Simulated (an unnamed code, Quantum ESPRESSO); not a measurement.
## ZrAl3 (Pm-3m): zone-centre phonons

Aim: the zone-centre modes of ZrAl3 (Pm-3m).

Main program and level: Quantum ESPRESSO 7.5; DFT LDA, scalar-relativistic, plane waves, GBRV ultrasoft pseudopotentials.

**1. The starting structure**

The structure is cubic, space group Pm-3m (No. 221). Conventional cell: a = 4.082 Å, b = 4.082 Å, c = 4.082 Å, α = 90.00°, β = 90.00°, γ = 90.00°. Zr has 12 Al at 2.89 Å nearest. Nearest to Al lie 4 Zr at 2.89 Å and 8 Al at 2.89 Å. Farther neighbours are not listed.

As a file:

```cif
data_structure
_symmetry_space_group_name_H-M 'P 1'
_symmetry_Int_Tables_number 1
_cell_length_a 4.0820
_cell_length_b 4.0820
_cell_length_c 4.0820
_cell_angle_alpha 90.000
_cell_angle_beta 90.000
_cell_angle_gamma 90.000
_cell_volume 68.02
loop_
_atom_site_label
_atom_site_type_symbol
_atom_site_fract_x
_atom_site_fract_y
_atom_site_fract_z
_atom_site_occupancy
Zr1 Zr 0.00000 0.00000 0.00000 1
Al2 Al 0.00000 0.50000 0.50000 1
Al3 Al 0.50000 0.00000 0.50000 1
Al4 Al 0.50000 0.50000 0.00000 1
```

**2. A first look**

A cheap run with smearing and empty bands tells whether the crystal has a gap, which decides between fixed occupations and smearing later on.

Contents of probe.in:

```
&control
   calculation = 'scf'
   prefix = 'x'
   outdir = './tmp'
   pseudo_dir = './pseudo'
   tprnfor = .true.
   tstress = .true.
   verbosity = 'high'
/
&system
   ibrav = 1
   celldm(1) = 7.71378609
   nat = 4
   ntyp = 2
   ecutwfc = 40.0
   ecutrho = 240.0
   occupations = 'smearing'
   smearing = 'gaussian'
   degauss = 0.01
/
&electrons
   conv_thr = 1.0d-07
   mixing_beta = 0.7
   electron_maxstep = 100
/
ATOMIC_SPECIES
 Zr     91.2240  Zr.upf
 Al     26.9815  Al.upf
ATOMIC_POSITIONS crystal
 Zr     0.000000000   0.000000000   0.000000000
 Al     0.000000000   0.500000000   0.500000000
 Al     0.500000000   0.000000000   0.500000000
 Al     0.500000000   0.500000000   0.000000000
K_POINTS automatic
 4 4 4 0 0 0
```

Launch:

```console
$ OMP_NUM_THREADS=1 mpirun -n 4 pw.x -nk 4 -in probe.in > probe.out
```

The log of the run:

```text
[banners, grids, parts of the stress and lines that vanish by symmetry left out]
Program PWSCF v.7.5
     bravais-lattice index     =            1
     lattice parameter (alat)  =       7.7138  a.u.
[...]
kinetic-energy cutoff     =      40.0000  Ry
     charge density cutoff     =     240.0000  Ry
     scf convergence threshold =      1.0E-07
[...]
Exchange-correlation= SLA  PZ   NOGX NOGC
                           (   1   1   0   0   0   0   0)
[...]
48 Sym. Ops., with inversion, found
[...]
(     0          1          0      )
                  (     0          0          1      )
[...]
(  0.0000000  1.0000000  0.0000000 )
                  (  0.0000000  0.0000000  1.0000000 )
[...]
(     0         -1          0      )
                  (     0          0          1      )
[...]
(     1          0          0      )
[...]
( -1.0000000  0.0000000  0.0000000 )
                  (  0.0000000  1.0000000  0.0000000 )
[...]
number of k points=    10  Gaussian smearing, width (Ry)=  0.0100
[...]
End of self-consistent calculation
[...]
the Fermi energy is    10.8820 ev
!    total energy              =    -119.37723978 Ry
[...]
convergence has been achieved in   7 iterations
[...]
atom    1 type  1   force =     0.00000000    0.00000000    0.00000000
     atom    2 type  2   force =     0.00000000    0.00000000    0.00000000
     atom    3 type  2   force =     0.00000000    0.00000000    0.00000000
     atom    4 type  2   force =     0.00000000    0.00000000    0.00000000
[...]
Total force =     0.000000     Total SCF correction =     0.000000
[...]
total   stress  (Ry/bohr**3)                   (kbar)     P=      -32.46
[...]
XML data file, charge density, pseudopotentials, collected wavefunctions

   JOB DONE.
```

The job ended after 2 s (4 MPI ranks of Arm Neoverse V2, shared host).

Numbers from this step:

| Quantity | Value |
| --- | --- |
| volume per atom | 17.00 Å³ |
| pressure | -3.246 GPa |
| gap on the k-mesh | 0 eV |

No gap opens on this mesh, so smearing is kept; the start stands at -3.2 GPa.

**3. Relaxation**

Frequencies change by per cents with a per cent of volume, so the structure is first brought to rest at this level of theory.

Contents of relax.in:

```
&control
   calculation = 'vc-relax'
   prefix = 'x'
   outdir = './tmp'
   pseudo_dir = './pseudo'
   tprnfor = .true.
   tstress = .true.
   forc_conv_thr = 2.0d-05
   etot_conv_thr = 1.0d-07
   nstep = 40
/
&system
   ibrav = 1
   celldm(1) = 7.71378609
   nat = 4
   ntyp = 2
   ecutwfc = 40.0
   ecutrho = 240.0
   occupations = 'smearing'
   smearing = 'mv'
   degauss = 0.02
/
&electrons
   conv_thr = 1.0d-11
   mixing_beta = 0.7
   electron_maxstep = 100
/
&ions
/
&cell
   press_conv_thr = 0.1
/
ATOMIC_SPECIES
 Zr     91.2240  Zr.upf
 Al     26.9815  Al.upf
ATOMIC_POSITIONS crystal
 Zr     0.000000000   0.000000000   0.000000000
 Al     0.000000000   0.500000000   0.500000000
 Al     0.500000000   0.000000000   0.500000000
 Al     0.500000000   0.500000000   0.000000000
K_POINTS automatic
 8 8 8 0 0 0
```

Launch:

```console
$ OMP_NUM_THREADS=1 mpirun -n 4 pw.x -nk 4 -in relax.in > relax.out
```

The log of the run:

```text
[banners, grids, parts of the stress and lines that vanish by symmetry left out]
[banner, memory and clock lines left out]
Program PWSCF v.7.5

[...]
kinetic-energy cutoff     =      40.0000  Ry
     charge density cutoff     =     240.0000  Ry
     scf convergence threshold =      1.0E-11
[...]
energy convergence thresh.=      1.0E-07
     force convergence thresh. =      2.0E-05
     press convergence thresh. =      1.0E-01
     Exchange-correlation= SLA  PZ   NOGX NOGC
                           (   1   1   0   0   0   0   0)
[...]
48 Sym. Ops., with inversion, found
[...]
number of k points=    35  Marzari-Vanderbilt smearing, width (Ry)=  0.0200
[...]
End of self-consistent calculation
[...]
the Fermi energy is    10.6768 ev
!    total energy              =    -119.37292702 Ry
[...]
convergence has been achieved in  12 iterations
[...]
atom    1 type  1   force =     0.00000000    0.00000000    0.00000000
     atom    2 type  2   force =     0.00000000    0.00000000    0.00000000
     atom    3 type  2   force =     0.00000000    0.00000000    0.00000000
     atom    4 type  2   force =     0.00000000    0.00000000    0.00000000
     Total force =     0.000000     Total SCF correction =     0.000000
[...]
total   stress  (Ry/bohr**3)                   (kbar)     P=      -35.17
[...]
number of bfgs steps    =   0
[...]
CELL_PARAMETERS (alat=  7.71378609)
[...]
ATOMIC_POSITIONS (crystal)
Zr               0.0000000000        0.0000000000        0.0000000000
Al               0.0000000000        0.5000000000        0.5000000000
Al               0.5000000000        0.0000000000        0.5000000000
Al               0.5000000000        0.5000000000        0.0000000000
[...]
New effective cutoffs (rho, wfc):  242.40   40.48
[...]
End of self-consistent calculation
[...]
the Fermi energy is    10.9071 ev
!    total energy              =    -119.37436863 Ry
[...]
convergence has been achieved in   9 iterations
[...]
atom    1 type  1   force =     0.00000000    0.00000000    0.00000000
     atom    2 type  2   force =     0.00000000    0.00000000    0.00000000
     atom    3 type  2   force =     0.00000000    0.00000000    0.00000000
     atom    4 type  2   force =     0.00000000    0.00000000    0.00000000
     Total force =     0.000000     Total SCF correction =     0.000000
[...]
total   stress  (Ry/bohr**3)                   (kbar)     P=      -16.65
[...]
number of bfgs steps    =   1
[...]
CELL_PARAMETERS (alat=  7.71378609)
[...]
ATOMIC_POSITIONS (crystal)
[...]
New effective cutoffs (rho, wfc):  244.99   40.91
[...]
End of self-consistent calculation
[...]
the Fermi energy is    11.1131 ev
!    total energy              =    -119.37475458 Ry
[...]
convergence has been achieved in  11 iterations
[...]
atom    1 type  1   force =     0.00000000    0.00000000    0.00000000
     atom    2 type  2   force =     0.00000000    0.00000000    0.00000000
     atom    3 type  2   force =     0.00000000    0.00000000    0.00000000
     atom    4 type  2   force =     0.00000000    0.00000000    0.00000000
     Total force =     0.000000     Total SCF correction =     0.000000
[...]
total   stress  (Ry/bohr**3)                   (kbar)     P=        0.93
[...]
number of bfgs steps    =   2
[...]
CELL_PARAMETERS (alat=  7.71378609)
[...]
ATOMIC_POSITIONS (crystal)
[...]
New effective cutoffs (rho, wfc):  244.85   40.89
[...]
End of self-consistent calculation
[...]
the Fermi energy is    11.1022 ev
!    total energy              =    -119.37475572 Ry
[...]
convergence has been achieved in   8 iterations
[...]
atom    1 type  1   force =     0.00000000    0.00000000    0.00000000
     atom    2 type  2   force =     0.00000000    0.00000000    0.00000000
     atom    3 type  2   force =     0.00000000    0.00000000    0.00000000
     atom    4 type  2   force =     0.00000000    0.00000000    0.00000000
     Total force =     0.000000     Total SCF correction =     0.000000
[...]
total   stress  (Ry/bohr**3)                   (kbar)     P=       -0.02
[...]
number of bfgs steps    =   3
[...]
small trust_radius: resetting bfgs history
[...]
CELL_PARAMETERS (alat=  7.71378609)
[...]
ATOMIC_POSITIONS (crystal)
[...]
New effective cutoffs (rho, wfc):  244.85   40.89
[...]
End of self-consistent calculation
[...]
the Fermi energy is    11.1024 ev
!    total energy              =    -119.37475572 Ry
[...]
convergence has been achieved in   4 iterations
[...]
atom    1 type  1   force =     0.00000000    0.00000000    0.00000000
     atom    2 type  2   force =     0.00000000    0.00000000    0.00000000
     atom    3 type  2   force =     0.00000000    0.00000000    0.00000000
     atom    4 type  2   force =     0.00000000    0.00000000    0.00000000
     Total force =     0.000000     Total SCF correction =     0.000000
[...]
total   stress  (Ry/bohr**3)                   (kbar)     P=       -0.01
[...]
bfgs converged in   5 scf cycles and   4 bfgs steps
[...]
End of BFGS Geometry Optimization
     Final enthalpy           =    -119.3747557226 Ry
     File ./tmp/x.bfgs deleted, as requested
[...]
CELL_PARAMETERS (alat=  7.71378609)
[...]
ATOMIC_POSITIONS (crystal)
[...]
Al               0.5000000000        0.0000000000        0.5000000000
Al               0.5000000000        0.5000000000        0.0000000000
[...]
Final scf calculation at the relaxed structure.
[...]
kinetic-energy cutoff     =      40.0000  Ry
     charge density cutoff     =     240.0000  Ry
     scf convergence threshold =      1.0E-13
[...]
press convergence thresh. =      1.0E-01
     Exchange-correlation= SLA  PZ   NOGX NOGC
                           (   1   1   0   0   0   0   0)
[...]
48 Sym. Ops., with inversion, found
[...]
number of k points=    35  Marzari-Vanderbilt smearing, width (Ry)=  0.0200
[...]
End of self-consistent calculation
[...]
the Fermi energy is    11.1024 ev
!    total energy              =    -119.37475029 Ry
[...]
convergence has been achieved in  12 iterations
[...]
atom    1 type  1   force =     0.00000000    0.00000000    0.00000000
     atom    2 type  2   force =     0.00000000    0.00000000    0.00000000
     atom    3 type  2   force =     0.00000000    0.00000000    0.00000000
     atom    4 type  2   force =     0.00000000    0.00000000    0.00000000
     Total force =     0.000000     Total SCF correction =     0.000000
[...]
total   stress  (Ry/bohr**3)                   (kbar)     P=       -0.01
[...]
XML data file, charge density, pseudopotentials, collected wavefunctions
```

Wall time 19 s (4 MPI ranks).

The steps of the relaxation:

```csv
step,energy less that of the first step (eV),largest force (eV/Å),pressure (GPa),volume (Å³)
1,0.0000,0.0000,-3.52,68.02
2,-0.0196,0.0000,-1.66,66.80
3,-0.0249,0.0000,0.09,65.75
4,-0.0249,0.0000,0.00,65.80
5,-0.0249,0.0000,0.00,65.80
6,-0.0248,0.0000,0.00,65.80
```

```csv
"conventional cell, symmetrised",before,after,change
a (Å),4.082,4.037,-1.1 %
b (Å),4.082,4.037,-1.1 %
c (Å),4.082,4.037,-1.1 %
volume (Å³/atom),17.00,16.45,-3.3 %
```

Final coordinates:

```
Zr Al
1.0
     4.03721    0.00000    0.00000
     0.00000    4.03721    0.00000
     0.00000    0.00000    4.03721
Zr Al
1 3
Direct
  0.00000 0.00000 0.00000
  0.00000 0.50000 0.50000
  0.50000 0.00000 0.50000
  0.50000 0.50000 0.00000
```

The last row of the table of steps is pw.x's closing run on a basis chosen anew for the final cell, so its energy can jump.

Numbers from this step:

```yaml
volume_per_atom: 16.45 Å³
pressure: -0.001 GPa
```

The volume changes by -3.3 % from the cell with which this run began.

**4. Ground state**

Perturbation theory inherits every error of the wavefunctions, so the threshold is set near the limit of the arithmetic. Smearing stays on, as the first look found no gap above 0.3 eV.

Contents of scf.in:

```
&control
   calculation = 'scf'
   prefix = 'x'
   outdir = './tmp'
   pseudo_dir = './pseudo'
   tprnfor = .true.
   tstress = .true.
/
&system
   ibrav = 1
   celldm(1) = 7.62923016
   nat = 4
   ntyp = 2
   ecutwfc = 40.0
   ecutrho = 240.0
   occupations = 'smearing'
   smearing = 'mv'
   degauss = 0.02
/
&electrons
   conv_thr = 1.0d-12
   mixing_beta = 0.7
   electron_maxstep = 100
/
ATOMIC_SPECIES
 Zr     91.2240  Zr.upf
 Al     26.9815  Al.upf
ATOMIC_POSITIONS crystal
 Zr     0.000000000   0.000000000   0.000000000
 Al     0.000000000   0.500000000   0.500000000
 Al     0.500000000   0.000000000   0.500000000
 Al     0.500000000   0.500000000   0.000000000
K_POINTS automatic
 8 8 8 0 0 0
```

Launch:

```console
$ OMP_NUM_THREADS=1 mpirun -n 4 pw.x -nk 4 -in scf.in > scf.out
```

The log of the run:

```text
[banners, grids, parts of the stress and lines that vanish by symmetry left out]
[banner, memory and clock lines left out]
Program PWSCF v.7.5

[...]
kinetic-energy cutoff     =      40.0000  Ry
     charge density cutoff     =     240.0000  Ry
     scf convergence threshold =      1.0E-12
[...]
Exchange-correlation= SLA  PZ   NOGX NOGC
                           (   1   1   0   0   0   0   0)
[...]
48 Sym. Ops., with inversion, found
[...]
number of k points=    35  Marzari-Vanderbilt smearing, width (Ry)=  0.0200
[...]
End of self-consistent calculation
[...]
the Fermi energy is    11.1024 ev
!    total energy              =    -119.37475029 Ry
[...]
convergence has been achieved in  12 iterations
[...]
atom    1 type  1   force =     0.00000000    0.00000000    0.00000000
     atom    2 type  2   force =     0.00000000    0.00000000    0.00000000
     atom    3 type  2   force =     0.00000000    0.00000000    0.00000000
     atom    4 type  2   force =     0.00000000    0.00000000    0.00000000
     Total force =     0.000000     Total SCF correction =     0.000000
[...]
total   stress  (Ry/bohr**3)                   (kbar)     P=       -0.01
[...]
XML data file, charge density, pseudopotentials, collected wavefunctions
```

Elapsed: 4.7 s, on 4 MPI ranks; 18 s of CPU time.

The cell stands at -0.001 GPa, close enough for phonons.

(Part 1 of 3 ends here.)

[Host names and launcher messages were left out of these logs when they were recorded.]

[Logs are printed without paths, hosts, clocks, repeated set-up lines and the standing remarks that a program may print on its own settings, such as how far it seeks lower states.]

[Hosts, paths, dates, database ids (printed as entryN), source tags and the programs' standing remarks are cut or masked in the printed files.]
